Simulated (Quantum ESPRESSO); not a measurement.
# Collinear magnetic orders of ErH2 with Quantum ESPRESSO, part 2 of 2

Wanted: the moments of ErH2 and the energy of each order that was tried.

Quantum ESPRESSO 7.5; PBE with U = 7.5 eV on Er f (atomic projectors); plane waves with SSSP 1.3 efficiency PBE potentials, no spin-orbit coupling.

So far, absolute magnetization (μB): step 2 (start 1: ferro +) 2.76.

### Step 3. Run 2 (antiferro q=(0,1/2,1/2) +−)

This order needs a doubled cell of 6 atoms. The wavevector q is in fractions of the reciprocal vectors of the crystal's primitive cell, as the cells of these inputs are built from it; moments change sign between cells as cos(2π q·R).

File pw.in:

```
&CONTROL
  calculation = 'scf'
  prefix = 'pwscf'
  outdir = './tmp'
  pseudo_dir = './pseudo'
  disk_io = 'nowf'
/
&SYSTEM
  ibrav = 0
  nat = 6
  ntyp = 3
  ecutwfc = 60
  ecutrho = 480
  nbnd = 34
  occupations = 'smearing'
  smearing = 'fd'
  degauss = 0.00367493
  nspin = 2
  starting_magnetization(1) = 0.1364
  starting_magnetization(2) = -0.1364
  starting_magnetization(3) = 0
/
&ELECTRONS
  conv_thr = 1.2d-08
  electron_maxstep = 150
  mixing_beta = 0.3
/
ATOMIC_SPECIES
Er1   167.2590 Er.paw.z_22.atompaw.wentzcovitch.v1.2.upf
Er2   167.2590 Er.paw.z_22.atompaw.wentzcovitch.v1.2.upf
H       1.0080 H.pbe-rrkjus_psl.1.0.0.UPF
CELL_PARAMETERS angstrom
   0.0000000000    2.5615000000    2.5615000000
   5.1230000000    0.0000000000    5.1230000000
   5.1230000000    2.5615000000    2.5615000000
ATOMIC_POSITIONS crystal
Er1     0.0000000000    0.0000000000    0.0000000000
Er2     0.0000000000    0.5000000000    0.0000000000
H       0.2500000000    0.0000000000    0.2500000000
H       0.2500000000    0.5000000000    0.2500000000
H       0.7500000000    0.0000000000    0.7500000000
H       0.7500000000    0.5000000000    0.7500000000
K_POINTS automatic
10 5 10 0 0 0
HUBBARD {atomic}
U Er1-4f 7.5000
U Er2-4f 7.5000
```

Run with:

```bash
$ OMP_NUM_THREADS=1 mpirun -n 2 pw.x -nk 2 -in pw.in > pw.out
```

What it wrote:

```text
[banner, memory and clock lines left out]
Program PWSCF v.7.5 starts

     file Er.paw.z_22.atompaw.wentzcovitch.v1.2.upf: wavefunction(s)  6S 0P 5D 0D 4F 0F renormalized
     file Er.paw.z_22.atompaw.wentzcovitch.v1.2.upf: wavefunction(s)  6S 0P 5D 0D 4F 0F renormalized
     Message from routine setup:
     using ibrav=0 with symmetry is DISCOURAGED, use correct ibrav instead

     bravais-lattice index     =            0
     lattice parameter (alat)  =       6.8455  a.u.
     unit-cell volume          =     453.6696 (a.u.)^3
     number of atoms/cell      =            6
     number of atomic types    =            3
     number of electrons       =        48.00
     number of Kohn-Sham states=           34
     kinetic-energy cutoff     =      60.0000  Ry
     charge density cutoff     =     480.0000  Ry
     scf convergence threshold =      1.2E-08
     mixing beta               =       0.3000
     number of iterations used =            8  plain     mixing
     Exchange-correlation= PBE
                           (   1   4   3   4   0   0   0)
     Hubbard projectors: atomic
     Hubbard parameters of DFT+U (Dudarev formulation) in eV:
     U(Er1-4f) =  7.5000
     U(Er2-4f) =  7.5000

     Internal variables: lda_plus_u =T, lda_plus_u_kind = 0

     Internal variables: orbital_resolved =F, hub_pot_fix =F, apply_U = F

     celldm(1)=   6.845548  celldm(2)=   0.000000  celldm(3)=   0.000000
     celldm(4)=   0.000000  celldm(5)=   0.000000  celldm(6)=   0.000000

     crystal axes: (cart. coord. in units of alat)
               a(1) = (   0.000000   0.707107   0.707107 )
               a(2) = (   1.414214   0.000000   1.414214 )
               a(3) = (   1.414214   0.707107   0.707107 )

     reciprocal axes: (cart. coord. in units 2 pi/alat)
               b(1) = ( -0.707107  0.707107  0.707107 )
               b(2) = ( -0.000000 -0.707107  0.707107 )
               b(3) = (  0.707107  0.707107 -0.707107 )

     PseudoPot. # 1 for Er read from file:
     Er.paw.z_22.atompaw.wentzcovitch.v1.2.upf
     Pseudo is Projector augmented-wave + core cor, Zval = 22.0

     PseudoPot. # 2 for Er read from file:
     Er.paw.z_22.atompaw.wentzcovitch.v1.2.upf
     Pseudo is Projector augmented-wave + core cor, Zval = 22.0

     PseudoPot. # 3 for H  read from file:
     H.pbe-rrkjus_psl.1.0.0.UPF
     Pseudo is Ultrasoft, Zval =  1.0

     atomic species   valence    mass     pseudopotential
     Er1              22.00   167.25900     Er( 1.00)
     Er2              22.00   167.25900     Er( 1.00)
     H                 1.00     1.00800     H ( 1.00)

     Starting magnetic structure
     atomic species   magnetization
     Er1             0.136
     Er2            -0.136
     H               0.000

     16 Sym. Ops., with inversion, found

   Cartesian axes

     site n.     atom                  positions (alat units)
         1        Er1    tau(   1) = (   0.0000000   0.0000000   0.0000000  )
         2        Er2    tau(   2) = (   0.7071068   0.0000000   0.7071068  )
         3        H      tau(   3) = (   0.3535534   0.3535534   0.3535534  )
         4        H      tau(   4) = (   1.0606602   0.3535534   1.0606602  )
         5        H      tau(   5) = (   1.0606602   1.0606602   1.0606602  )
         6        H      tau(   6) = (   1.7677670   1.0606602   1.7677670  )

     number of k points=    63  Fermi-Dirac smearing, width (Ry)=  0.0037
                       cart. coord. in units 2pi/alat
        k(    1) = (   0.0000000   0.0000000   0.0000000), wk =   0.0020000
        k(    2) = (   0.0707107   0.0707107  -0.0707107), wk =   0.0160000
        k(    3) = (   0.1414214   0.1414214  -0.1414214), wk =   0.0160000
        k(    4) = (   0.2121320   0.2121320  -0.2121320), wk =   0.0160000
        k(    5) = (   0.2828427   0.2828427  -0.2828427), wk =   0.0160000
        [... 58 further k-points ...]

     Dense  grid:    80639 G-vectors     FFT dimensions: (  48,  96,  90)

     Smooth grid:    28491 G-vectors     FFT dimensions: (  36,  72,  60)

     Generating pointlists ...
     new r_m :   0.2526 (alat units)  1.7292 (a.u.) for type    1
     new r_m :   0.2526 (alat units)  1.7292 (a.u.) for type    2
     new r_m :   0.2526 (alat units)  1.7292 (a.u.) for type    3

     Initial potential from superposition of free atoms

     starting charge      47.9916, renormalised to      48.0000

     STARTING HUBBARD OCCUPATIONS:

     =================== HUBBARD OCCUPATIONS ===================
     ------------------------ ATOM    1 ------------------------
     Tr[ns(  1)] (up, down, total) =   7.00000  4.00000 11.00000
     Atomic magnetic moment for atom   1 =   3.00000
     [... lines left out ...]
     ------------------------ ATOM    2 ------------------------
     Tr[ns(  2)] (up, down, total) =   4.00000  7.00000 11.00000
     Atomic magnetic moment for atom   2 =  -3.00000
     [... lines left out ...]
     Number of occupied Hubbard levels =   22.0000

     Atomic wfc used for Hubbard projectors are NOT orthogonalized

     Starting wfcs are   68 randomized atomic wfcs
     Checking if some PAW data can be deallocated...

     Self-consistent Calculation

     iteration #  1     ecut=    60.00 Ry     beta= 0.30
     Davidson diagonalization with overlap
     ethr =  1.00E-02,  avg # of iterations =  2.3

     =================== HUBBARD OCCUPATIONS ===================
     ------------------------ ATOM    1 ------------------------
     Tr[ns(  1)] (up, down, total) =   6.99866  6.80172 13.80038
     Atomic magnetic moment for atom   1 =   0.19694
     [... lines left out ...]
     ------------------------ ATOM    2 ------------------------
     Tr[ns(  2)] (up, down, total) =   3.32931  6.99808 10.32738
     Atomic magnetic moment for atom   2 =  -3.66877
     [... lines left out ...]
     Number of occupied Hubbard levels =   24.1278

     total energy              =   -1772.90463174 Ry
     estimated scf accuracy    <       5.23942419 Ry

     total magnetization       =    -3.53 Bohr mag/cell
     absolute magnetization    =     4.05 Bohr mag/cell

     iteration #  2     ecut=    60.00 Ry     beta= 0.30
     Davidson diagonalization with overlap
     ethr =  1.00E-02,  avg # of iterations =  4.8

     total energy              =   -1771.79530153 Ry
     estimated scf accuracy    <     140.00659146 Ry

     total magnetization       =    -0.31 Bohr mag/cell
     absolute magnetization    =     0.67 Bohr mag/cell

     [... further iterations left out ...]

     iteration # 34     ecut=    60.00 Ry     beta= 0.30
     Davidson diagonalization with overlap
     ethr =  2.63E-11,  avg # of iterations =  2.1

     total energy              =   -1776.60658368 Ry
     estimated scf accuracy    <       0.00000005 Ry

     total magnetization       =     0.92 Bohr mag/cell
     absolute magnetization    =     5.45 Bohr mag/cell

     iteration # 35     ecut=    60.00 Ry     beta= 0.30
     Davidson diagonalization with overlap
     ethr =  2.63E-11,  avg # of iterations =  2.6

     Magnetic moment per site  (integrated on atomic sphere of radius R)
     atom   1 (R=0.253)  charge= 17.9029  magn=  2.9868
     atom   2 (R=0.253)  charge= 18.1587  magn= -2.2151
     atom   3 (R=0.253)  charge=  1.3583  magn=  0.0019
     atom   4 (R=0.253)  charge=  1.3583  magn=  0.0019
     atom   5 (R=0.253)  charge=  1.3583  magn=  0.0019
     atom   6 (R=0.253)  charge=  1.3583  magn=  0.0019

     End of self-consistent calculation

     =================== HUBBARD OCCUPATIONS ===================
     ------------------------ ATOM    1 ------------------------
     Tr[ns(  1)] (up, down, total) =   7.00216  4.02502 11.02718
     Atomic magnetic moment for atom   1 =   2.97714
     [... lines left out ...]
     ------------------------ ATOM    2 ------------------------
     Tr[ns(  2)] (up, down, total) =   4.73883  6.97032 11.70916
     Atomic magnetic moment for atom   2 =  -2.23149
     [... lines left out ...]
     Number of occupied Hubbard levels =   22.7363

     Number of k-points >= 100: set verbosity='high' to print the bands.

     the Fermi energy is    12.4427 ev

!    total energy              =   -1776.60658369 Ry
     estimated scf accuracy    <          1.2E-09 Ry
     smearing contrib. (-TS)   =      -0.00166930 Ry
     internal energy E=F+TS    =   -1776.60491439 Ry

     The total energy is F=E-TS. E is the sum of the following terms:
     one-electron contribution =    -512.56695203 Ry
     hartree contribution      =     256.49515325 Ry
     xc contribution           =     -69.18754337 Ry
     ewald contribution        =    -475.35934092 Ry
     Hubbard energy            =       0.08303599 Ry
     one-center paw contrib.   =    -976.06926731 Ry

     total magnetization       =     0.92 Bohr mag/cell
     absolute magnetization    =     5.45 Bohr mag/cell

     convergence has been achieved in  35 iterations
```

It took 17 min on 2 MPI ranks of Arm Neoverse V1, shared host; peak memory 1.3 GiB.

Spin moment in the atom's sphere by atom:

| atom | spin moment in the atom's sphere (μB) |
| --- | --- |
| Er1 | 2.99 |
| Er2 | -2.22 |
| H3 | 0.00 |
| H4 | 0.00 |
| H5 | 0.00 |
| H6 | 0.00 |

This step gave:

* smearing term TS: 0.02271 eV
* magnetization: 0.921 μB
* absolute magnetization: 5.452 μB
* final state: ferrimagnetic

### Step 4. Start 3: antiferro q=(0,0,1/2) +−

This order needs a doubled cell of 6 atoms.

Edit pw.in of step 3 so:

```diff
@@ -33,13 +33,13 @@
    0.0000000000    2.5615000000    2.5615000000
-   5.1230000000    0.0000000000    5.1230000000
-   5.1230000000    2.5615000000    2.5615000000
+   2.5615000000    0.0000000000    2.5615000000
+   5.1230000000    5.1230000000    0.0000000000
 ATOMIC_POSITIONS crystal
 Er1     0.0000000000    0.0000000000    0.0000000000
-Er2     0.0000000000    0.5000000000    0.0000000000
-H       0.2500000000    0.0000000000    0.2500000000
-H       0.2500000000    0.5000000000    0.2500000000
-H       0.7500000000    0.0000000000    0.7500000000
-H       0.7500000000    0.5000000000    0.7500000000
+Er2     0.0000000000    0.0000000000    0.5000000000
+H       0.2500000000    0.2500000000    0.1250000000
+H       0.2500000000    0.2500000000    0.6250000000
+H       0.7500000000    0.7500000000    0.3750000000
+H       0.7500000000    0.7500000000    0.8750000000
 K_POINTS automatic
-10 5 10 0 0 0
+10 10 5 0 0 0
 HUBBARD {atomic}
```

What it wrote:

```text
     [... lines left out ...]
Program PWSCF v.7.5 starts
     [... lines left out ...]
     number of atoms/cell      =            6
     [... lines left out ...]
     number of electrons       =        48.00
     number of Kohn-Sham states=           34
     kinetic-energy cutoff     =      60.0000  Ry
     charge density cutoff     =     480.0000  Ry
     scf convergence threshold =      1.2E-08
     [... lines left out ...]
     12 Sym. Ops., with inversion, found
     [... lines left out ...]
     number of k points=    58  Fermi-Dirac smearing, width (Ry)=  0.0037
     [... lines left out ...]
     iteration # 61     ecut=    60.00 Ry     beta= 0.30
     [... lines left out ...]
     Magnetic moment per site  (integrated on atomic sphere of radius R)
     atom   1 (R=0.253)  charge= 18.1773  magn=  2.1620
     atom   2 (R=0.253)  charge= 18.1803  magn= -2.1508
     atom   3 (R=0.253)  charge=  1.3607  magn= -0.0009
     atom   4 (R=0.253)  charge=  1.3607  magn= -0.0001
     atom   5 (R=0.253)  charge=  1.3607  magn= -0.0001
     atom   6 (R=0.253)  charge=  1.3607  magn= -0.0009
     [... lines left out ...]
     Tr[ns(  1)] (up, down, total) =   6.96584  4.79203 11.75787
     [... lines left out ...]
     Tr[ns(  2)] (up, down, total) =   4.79640  6.96456 11.76096
     [... lines left out ...]
     the Fermi energy is    11.8075 ev
!    total energy              =   -1776.54328068 Ry
     estimated scf accuracy    <          9.4E-09 Ry
     smearing contrib. (-TS)   =      -0.00237176 Ry
     [... lines left out ...]
     total magnetization       =     0.01 Bohr mag/cell
     absolute magnetization    =     4.46 Bohr mag/cell
     convergence has been achieved in  61 iterations
```

It took 19 min on 2 MPI ranks; peak memory 1.2 GiB.

Spin moment in the atom's sphere by atom:

| atom | spin moment in the atom's sphere (μB) |
| --- | --- |
| Er1 | 2.16 |
| Er2 | -2.15 |
| H3 | 0.00 |
| H4 | 0.00 |
| H5 | 0.00 |
| H6 | 0.00 |

Read from the output:

```yaml
smearing_term_ts: 0.03227 eV
magnetization: 0.01 μB
absolute_magnetization: 4.464 μB
final_state: antiferromagnetic
```

### Step 5. Run 4, typed as no spin polarisation

File pw.in:

```
&CONTROL
  calculation = 'scf'
  prefix = 'pwscf'
  outdir = './tmp'
  pseudo_dir = './pseudo'
  disk_io = 'nowf'
/
&SYSTEM
  ibrav = 0
  nat = 3
  ntyp = 2
  ecutwfc = 60
  ecutrho = 480
  nbnd = 19
  occupations = 'smearing'
  smearing = 'fd'
  degauss = 0.00367493
/
&ELECTRONS
  conv_thr = 6d-09
  electron_maxstep = 150
  mixing_beta = 0.3
/
ATOMIC_SPECIES
Er    167.2590 Er.paw.z_22.atompaw.wentzcovitch.v1.2.upf
H       1.0080 H.pbe-rrkjus_psl.1.0.0.UPF
CELL_PARAMETERS angstrom
   0.0000000000    2.5615000000    2.5615000000
   2.5615000000    0.0000000000    2.5615000000
   2.5615000000    2.5615000000    0.0000000000
ATOMIC_POSITIONS crystal
Er      0.0000000000    0.0000000000    0.0000000000
H       0.2500000000    0.2500000000    0.2500000000
H       0.7500000000    0.7500000000    0.7500000000
K_POINTS automatic
10 10 10 0 0 0
HUBBARD {atomic}
U Er-4f 7.5000
```

What it wrote:

```text
     [... lines left out ...]
Program PWSCF v.7.5 starts
     [... lines left out ...]
     number of atoms/cell      =            3
     [... lines left out ...]
     number of electrons       =        24.00
     number of Kohn-Sham states=           19
     kinetic-energy cutoff     =      60.0000  Ry
     charge density cutoff     =     480.0000  Ry
     scf convergence threshold =      6.0E-09
     [... lines left out ...]
     48 Sym. Ops., with inversion, found
     [... lines left out ...]
     number of k points=    47  Fermi-Dirac smearing, width (Ry)=  0.0037
     [... lines left out ...]
     iteration # 22     ecut=    60.00 Ry     beta= 0.30
     [... lines left out ...]
     Tr[ns(  1)] =  11.85055
     [... lines left out ...]
     the Fermi energy is    11.2974 ev
!    total energy              =    -888.13331597 Ry
     estimated scf accuracy    <          1.7E-09 Ry
     smearing contrib. (-TS)   =      -0.00011934 Ry
     [... lines left out ...]
     convergence has been achieved in  22 iterations
```

It took 61 s on 2 MPI ranks; peak memory 0.51 GiB; 2 min of CPU time.

This step gave:

| Property | Result |
| --- | --- |
| smearing term TS | 0.001624 eV |
| final state | non-magnetic (no spin polarisation) |

### Step 6. What a mistake does

As a test, an input with a fault in it is run.

Edit pw.in of step 5 so:

```diff
@@ -11,5 +11,6 @@
   ntyp = 2
+  encut = 500
   ecutwfc = 60
   ecutrho = 480
-  nbnd = 19
+  nbnd = 21
   occupations = 'smearing'
@@ -17,2 +18,5 @@
   degauss = 0.00367493
+  nspin = 2
+  starting_magnetization(1) = 0.1364
+  starting_magnetization(2) = 0
 /
@@ -20,3 +24,3 @@
   conv_thr = 6d-09
-  electron_maxstep = 150
+  electron_maxstep = 50
   mixing_beta = 0.3
```

What it wrote:

```text
     [... lines left out ...]
Program PWSCF v.7.5 starts
     Error in routine  read_namelists (1):
      bad line in namelist &system: "  encut = 500" (error could be in the previous line)
 %%%%%%%%%%%%%%%%%%%%%%%%%%%%%%%%%%%%%%%%%%%%%%%%%%%%%%%%%%%%%%%%%%%%%%%%%%%%%%
     stopping ...
```

It took 0.74 s on 2 MPI ranks; peak memory 0.05 GiB.

The program refused the input before any cycle.

The program's message: “read_namelists (1): bad line in namelist &system: " encut = 500" (error could be in the previous line)”

The fault put into the input: a keyword of another program.

### Step 7. The states side by side

An order is kept where moments of 0.15 μB or more survive with the typed signs; meshes match where a doubled cell samples the same k points as the first cell.

Ferrimagnetic means that a moment over 0.15 μB on a transition or rare-earth metal, induced ones included, opposes the net moment. Orders:

| start | final state | typed order kept | energy over the lowest (meV a seeded atom) | largest site moment (μB) | net moment (μB a cell of the first run) | mesh matched | CPU time (s) |
| --- | --- | --- | --- | --- | --- | --- | --- |
| ferro + | ferromagnetic | yes | 1919 | 2.647 | 2.581 | yes | 205.1 |
| antiferro q=(0,1/2,1/2) +- | ferrimagnetic | yes | 0 | 2.987 | 0.4604 | yes | 2010 |
| antiferro q=(0,0,1/2) +- | antiferromagnetic | yes | 430.6 | 2.162 | 0.005192 | yes | 2315 |
| no spin polarisation | non-magnetic | - | 2313 | 0 | 0 | yes | 122.2 |

### Step 8. Fillings of the first corrected shells

| start | type | spin | occupation numbers |
| --- | --- | --- | --- |
| ferro + | Er | up | 0.999 0.999 0.999 1.000 1.000 1.000 1.000 |
| ferro + | Er | down | 0.010 0.450 0.450 0.450 0.998 0.998 0.998 |
| antiferro q=(0,1/2,1/2) +- | Er1 | up | 1.000 1.000 1.000 1.000 1.000 1.000 1.000 |
| antiferro q=(0,1/2,1/2) +- | Er1 | down | 0.004 0.004 0.018 1.000 1.000 1.000 1.000 |
| antiferro q=(0,1/2,1/2) +- | Er2 | up | 0.002 0.007 0.876 0.876 0.990 0.994 0.994 |
| antiferro q=(0,1/2,1/2) +- | Er2 | down | 0.993 0.993 0.995 0.997 0.997 0.998 0.998 |
| antiferro q=(0,0,1/2) +- | Er1 | up | 0.993 0.993 0.995 0.995 0.996 0.996 0.997 |
| antiferro q=(0,0,1/2) +- | Er1 | down | 0.001 0.008 0.904 0.904 0.991 0.991 0.994 |
| antiferro q=(0,0,1/2) +- | Er2 | up | 0.000 0.005 0.910 0.910 0.990 0.991 0.991 |
| antiferro q=(0,0,1/2) +- | Er2 | down | 0.993 0.993 0.995 0.995 0.995 0.997 0.998 |

### Step 9. Results

```json
{"moments, largest by run": "2.65, 2.99, 2.16, 0 μB", "spread of the energies of the runs with moments": "1919 meV a seeded atom"}
```

What this shows: Under a U these runs seem to end in unlike orbital states: the fillings of their corrected shells differ, or their energies lie too far apart for exchange alone. The differences are then no exchange energies, and the ranking says little of the magnetic order. Seeding all runs from one set of occupation matrices is the usual remedy. Open 4f shells have many stationary orbital fillings, so the state need not be the lowest, and spin-only moments miss the orbital part.

[Logs and program files are shortened in this print: banners, set-up blocks, solver, clock and traceback lines can be left out without a mark of their own.]

[Logs are printed without paths, hosts, clocks, repeated set-up lines and the standing remarks that a program may print on its own settings, such as how far it seeks lower states.]

[Hosts, paths, dates, database ids (printed as entryN), source tags and the programs' standing remarks are cut or masked in the printed files.]

[Where a cell is said to come from a database of computed structures, the database is the Materials Project.]
